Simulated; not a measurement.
# TlBr (Pm-3m): converging a phonon calculation, part 4 of 4

How do the frequencies of TlBr (Pm-3m) move with q mesh, k mesh and cutoff?

DFT PBE, scalar-relativistic, plane waves, PAW; PAW set soft_1.

So far. Step 11 (Another k mesh, q mesh 2×2×2): The highest optical mode at the zone centre (no LO-TO term) is 17.6 cm⁻¹, +0.0 cm⁻¹ against the base run. Step 12 (Another k mesh, k-mesh 18×18×18, q mesh 2×2×2): The highest optical mode at the zone centre (no LO-TO term) is 17.6 cm⁻¹, +0.0 cm⁻¹ against the base run. The relaxed cell has a = 4.052 Å (conventional setting).

## 16. Another cutoff, cutoff 290 eV, q mesh 2×2×2

The cutoff is set to 290 eV on a small fixed q mesh.

input.yaml

```yaml
crystal:
  lattice:
    - [4.0524832478, 0.0, 0.0]
    - [0.0, 4.0524832478, 0.0]
    - [0.0, 0.0, 4.0524832478]
  atoms:
    - { symbol: Tl, position: [0.0, 0.0, 0.0] }
    - { symbol: Br, position: [0.5, 0.5, 0.5] }
kpoints:
  mp_grid: { grid: [12, 12, 12] }
hamiltonian:
  xc: pbe
  pseudopotentials: { kind: paw, paw: { folder: soft_1 } }
scf:
  occupations: { method: fixed }
output:
  eigenvalues: true
phonons:
  method: dfpt
  qmesh: [2, 2, 2]
  temperatures: { t_max: 1000, t_step: 50 }
  qpath:
    path:
      - [[0.0, 0.0, 0.0], [0.0, 0.5, 0.0], [0.5, 0.5, 0.0], [0.0, 0.0, 0.0], [0.5, 0.5, 0.5], [0.0, 0.5, 0.0]]
      - [[0.5, 0.5, 0.5], [0.5, 0.5, 0.0]]
    npoints: 10
basis:
  ecutwfc: 290
```

Command:

```
$ dft run input.yaml --threads 4 --pin off --max-ram 10240MiB --backend cpu --events-out ev --progress --plain --runs-dir out
```

Numbers of over 12 decimals in the logs are rounded to 6 here.

The program printed:

```text
[...]
Crystal: 2 atoms, lattice volume = 66.552 Å³
Basis set: ecut = 290 eV, 739 PW (Γ), exchange–correlation on 48×48×48 points (8 copies of the dense FFT grid, shifted against one another)
Bands: 14, of which v1, the nominal top of the filled ones, is band 10 counted from 1 (9 counted from 0)
Symmetry: 48 space group operations
k-points: 84 of 1728
[...]
SCF iter   1: F=—  HF=-14231.497610 eV  |F-HF|=—  |Δ(HF+E_count)|=         —  Δρ=2.85e-2  dr2=9.81e-1  ethr=3.10e-3  ⟨swp⟩=4.0  Hψ=4997  notcnv=0  defer=115
[...]
SCF iter   9: F=-14231.128494 eV  HF=-14231.128494 eV  |F-HF|=7.28e-12  |Δ(HF+E_count)|=  3.91e-10  Δρ=6.94e-8  dr2=3.59e-12  ethr=1.00e-12  ⟨swp⟩=7.3  Hψ=6762  notcnv=0
SCF 1 converged in 9 iterations: F = -14231.128494 eV  dr2 = 3.59e-12
[...]
k-points: 196 of 1728 (irreducible under 8 space group operations, time reversal used)
[...]
SCF iter   6: F=-14231.128494 eV  HF=-14231.128494 eV  |F-HF|=4.00e-11  |Δ(HF+E_count)|=  3.82e-11  Δρ=3.91e-7  dr2=5.39e-11  ethr=1.00e-12  ⟨swp⟩=1.0  Hψ=7633  notcnv=0
SCF 2 converged in 6 iterations: F = -14231.128494 eV  dr2 = 5.39e-11
[...]
SCF converged after 9 iterations
Free energy (F): -14231.128494 eV
[...]
Internal energy: -14231.128494 eV  (E = F + TS)
E sigma→0 (E₀):  -14231.128494 eV
Fermi energy:    4.530216 eV
[...]
--- Band table (eV; the first three rows and the last of 84) ---
  k-point 0: bands = [... 6 lower, 0.0104, 3.4600, 3.4600, 3.4600, 11.5906, 11.5906, 11.5906, 11.6969]
  k-point 1: bands = [... 6 lower, -0.0363, 3.4858, 3.4869, 3.4869, 10.7638, 11.5051, 11.5051, 11.7409]
  k-point 2: bands = [... 6 lower, -0.1646, 3.5624, 3.5624, 3.5775, 9.6909, 11.2715, 11.2715, 11.8716]
  k-point 83: bands = [... 6 lower, 1.7542, 2.8752, 2.8752, 2.8752, 6.8966, 6.8966, 6.8966, 17.0499]
[...]
ASR residual: 5.689e-5 → 0.000e0 eV/Å²; symmetrization residual: 3.831e-5 eV/Å²
  ASR residual per site (eV/Å²): 5.55e-5 5.69e-5
  Γ frequencies (cm⁻¹): 0.00 0.00 0.00 19.69 19.69 19.69
[...]
ε∞ (high-frequency dielectric tensor):
        5.677518    -0.000000    -0.000000
       -0.000000     5.677518     0.000000
       -0.000000     0.000000     5.677518
[...]
Born effective charges Z* (e; rows j = field, columns β = displacement):
    site 0:
         2.05399   -0.00000   -0.00000
         0.00000    2.05399    0.00000
        -0.00000    0.00000    2.05399
    site 1:
        -2.05399    0.00000    0.00000
         0.00000   -2.05399    0.00000
         0.00000    0.00000   -2.05399
  Z* charge neutrality: 2.640e-5 e pre-enforcement
[...]
optical modes at Γ without the LO–TO term, one row a degenerate level:
      ω (cm⁻¹)  modes    IR ((D/Å)²/amu)
         19.69      3             5.0831
  optical modes at Γ + LO–TO along q̂ = [1.0000, 0.0000, 0.0000]:
      ω (cm⁻¹)  modes    IR ((D/Å)²/amu)
         19.69      2             3.3887
         99.76      1             1.6944
  optical modes at Γ + LO–TO along q̂ = [0.0000, 1.0000, 0.0000]:
      ω (cm⁻¹)  modes    IR ((D/Å)²/amu)
         19.69      2             3.3887
         99.76      1             1.6944
  optical modes at Γ + LO–TO along q̂ = [0.0000, 0.0000, 1.0000]:
      ω (cm⁻¹)  modes    IR ((D/Å)²/amu)
         19.69      2             3.3887
         99.76      1             1.6944
--- Phonons (arbitrary-q DFPT): 4 irreducible q on the 2×2×2 mesh ---
[...]
interpolated dispersion: 63 rows × 6 modes
[...]
```

It took 39 s on 4 threads of Arm Neoverse V1, shared host; peak memory 0.8 GiB; 2.5 min of CPU time.

The run finished; it serves as a test, and its numbers are not taken as the result.

## 17. Another cutoff, cutoff 360 eV, q mesh 2×2×2

The cutoff is set to 360 eV on a small fixed q mesh.

input.yaml, as its differences from that of step 16:

```diff
@@ -27,2 +27,2 @@
 basis:
-  ecutwfc: 290
+  ecutwfc: 360
```

The program printed:

```text
[...]
Crystal: 2 atoms, lattice volume = 66.552 Å³
Basis set: ecut = 360 eV, 1021 PW (Γ), exchange–correlation on 54×54×54 points (8 copies of the dense FFT grid, shifted against one another)
Bands: 14, of which v1, the nominal top of the filled ones, is band 10 counted from 1 (9 counted from 0)
Symmetry: 48 space group operations
k-points: 84 of 1728
[...]
optical modes at Γ + LO–TO along q̂ = [0.0000, 1.0000, 0.0000]:
      ω (cm⁻¹)  modes    IR ((D/Å)²/amu)
         17.73      2             3.3942
         99.33      1             1.6971
  optical modes at Γ + LO–TO along q̂ = [0.0000, 0.0000, 1.0000]:
      ω (cm⁻¹)  modes    IR ((D/Å)²/amu)
         17.73      2             3.3942
         99.33      1             1.6971
--- Phonons (arbitrary-q DFPT): 4 irreducible q on the 2×2×2 mesh ---
[...]
interpolated dispersion: 63 rows × 6 modes
[...]
[key lines of the parts left out:]
SCF converged after 9 iterations
Free energy (F): -14231.191292 eV
Fermi energy:    4.531897 eV
```

Elapsed: 60 s, on 4 threads; peak memory 0.95 GiB; 3.9 min of CPU time.

Frequencies (cm⁻¹) solved at each irreducible wavevector; negative means imaginary. Frequencies by wavevector, by row:

```
q in reciprocal lattice units  star  mode 1  mode 2  mode 3  mode 4  mode 5  mode 6
                        0 0 0     1       0       0       0    17.7    17.7    17.7
                     0 0 -0.5     3     9.4     9.4    42.4    42.4    60.6    97.9
                  0 -0.5 -0.5     3    -9.3    24.4    35.8    35.8    57.1    57.1
               -0.5 -0.5 -0.5     1    36.1    36.1    36.1    79.1    79.1    79.1
```

The highest optical mode at the zone centre (no LO-TO term) is 17.7 cm⁻¹, +0.1 cm⁻¹ against the base run.

## 18. Another cutoff, cutoff 550 eV, q mesh 2×2×2

The cutoff is set to 550 eV on a small fixed q mesh.

input.yaml, as its differences from that of step 17:

```diff
@@ -27,2 +27,2 @@
 basis:
-  ecutwfc: 360
+  ecutwfc: 550
```

The program printed:

```text
[...]
Crystal: 2 atoms, lattice volume = 66.552 Å³
Basis set: ecut = 550 eV, 1935 PW (Γ), exchange–correlation on 64×64×64 points (8 copies of the dense FFT grid, shifted against one another)
Bands: 14, of which v1, the nominal top of the filled ones, is band 10 counted from 1 (9 counted from 0)
Symmetry: 48 space group operations
k-points: 84 of 1728
[...]
optical modes at Γ + LO–TO along q̂ = [0.0000, 1.0000, 0.0000]:
      ω (cm⁻¹)  modes    IR ((D/Å)²/amu)
         17.73      2             3.3943
         99.33      1             1.6971
  optical modes at Γ + LO–TO along q̂ = [0.0000, 0.0000, 1.0000]:
      ω (cm⁻¹)  modes    IR ((D/Å)²/amu)
         17.73      2             3.3943
         99.33      1             1.6971
--- Phonons (arbitrary-q DFPT): 4 irreducible q on the 2×2×2 mesh ---
[...]
interpolated dispersion: 63 rows × 6 modes
[...]
[key lines of the parts left out:]
SCF converged after 9 iterations
Free energy (F): -14231.193458 eV
Fermi energy:    4.531790 eV
```

Wall time 97 s (4 threads); peak memory 1.3 GiB; 6.3 min of CPU time.

The highest optical mode at the zone centre (no LO-TO term) is 17.7 cm⁻¹, +0.1 cm⁻¹ against the base run.

## 19. What came out

- highest optical mode at the zone centre (no LO-TO term), k-mesh 4×4×4: 10.8 cm⁻¹
- highest optical mode at the zone centre (no LO-TO term), k-mesh 6×6×6: 17.2 cm⁻¹
- highest optical mode at the zone centre (no LO-TO term), k-mesh 8×8×8: 17.6 cm⁻¹
- highest optical mode at the zone centre (no LO-TO term), k-mesh 12×12×12: 17.6 cm⁻¹
- highest optical mode at the zone centre (no LO-TO term), k-mesh 18×18×18: 17.6 cm⁻¹
- highest optical mode at the zone centre (no LO-TO term), cutoff 170 eV: 73.9 cm⁻¹
- highest optical mode at the zone centre (no LO-TO term), cutoff 230 eV: 15.1 cm⁻¹
- highest optical mode at the zone centre (no LO-TO term), cutoff 290 eV: 19.7 cm⁻¹
- highest optical mode at the zone centre (no LO-TO term), cutoff 360 eV: 17.7 cm⁻¹
- highest optical mode at the zone centre (no LO-TO term), cutoff 550 eV: 17.7 cm⁻¹

In words: Over the whole q mesh series, coarse runs included, the lowest frequency on the path runs from -9.3 to -9.3 cm⁻¹; from 2×2×2 on it stays within 0.1 cm⁻¹ of the finest run (6×6×6), against a tolerance of 1.0. Over the whole k mesh series, coarse runs included, the lowest mode on the q mesh (acoustic modes at Γ apart) runs from -11.3 to -9.3 cm⁻¹; from 6×6×6 on all solved modes stay within 0.4 cm⁻¹ of the finest run (18×18×18), against a tolerance of 1.0. Over the whole cutoff series, coarse runs included, the lowest mode on the q mesh (acoustic modes at Γ apart) runs from -12.3 to 32.7 cm⁻¹; from 360 eV on all solved modes stay within 0.1 cm⁻¹ of the finest run (550 eV), against a tolerance of 1.0. All runs share the cell relaxed at the base settings, which is not exactly at rest under another k mesh or cutoff. Spin-orbit coupling is left out, which can matter for the heavy elements here. These are harmonic frequencies at zero temperature: anharmonic shifts, linewidths and thermal expansion are left out.

[Logs are printed without paths, hosts, clocks, repeated set-up lines and the standing remarks that a program may print on its own settings, such as how far it seeks lower states.]

[Hosts, paths, dates, database ids (printed as entryN), source tags and the programs' standing remarks are cut or masked in the printed files.]
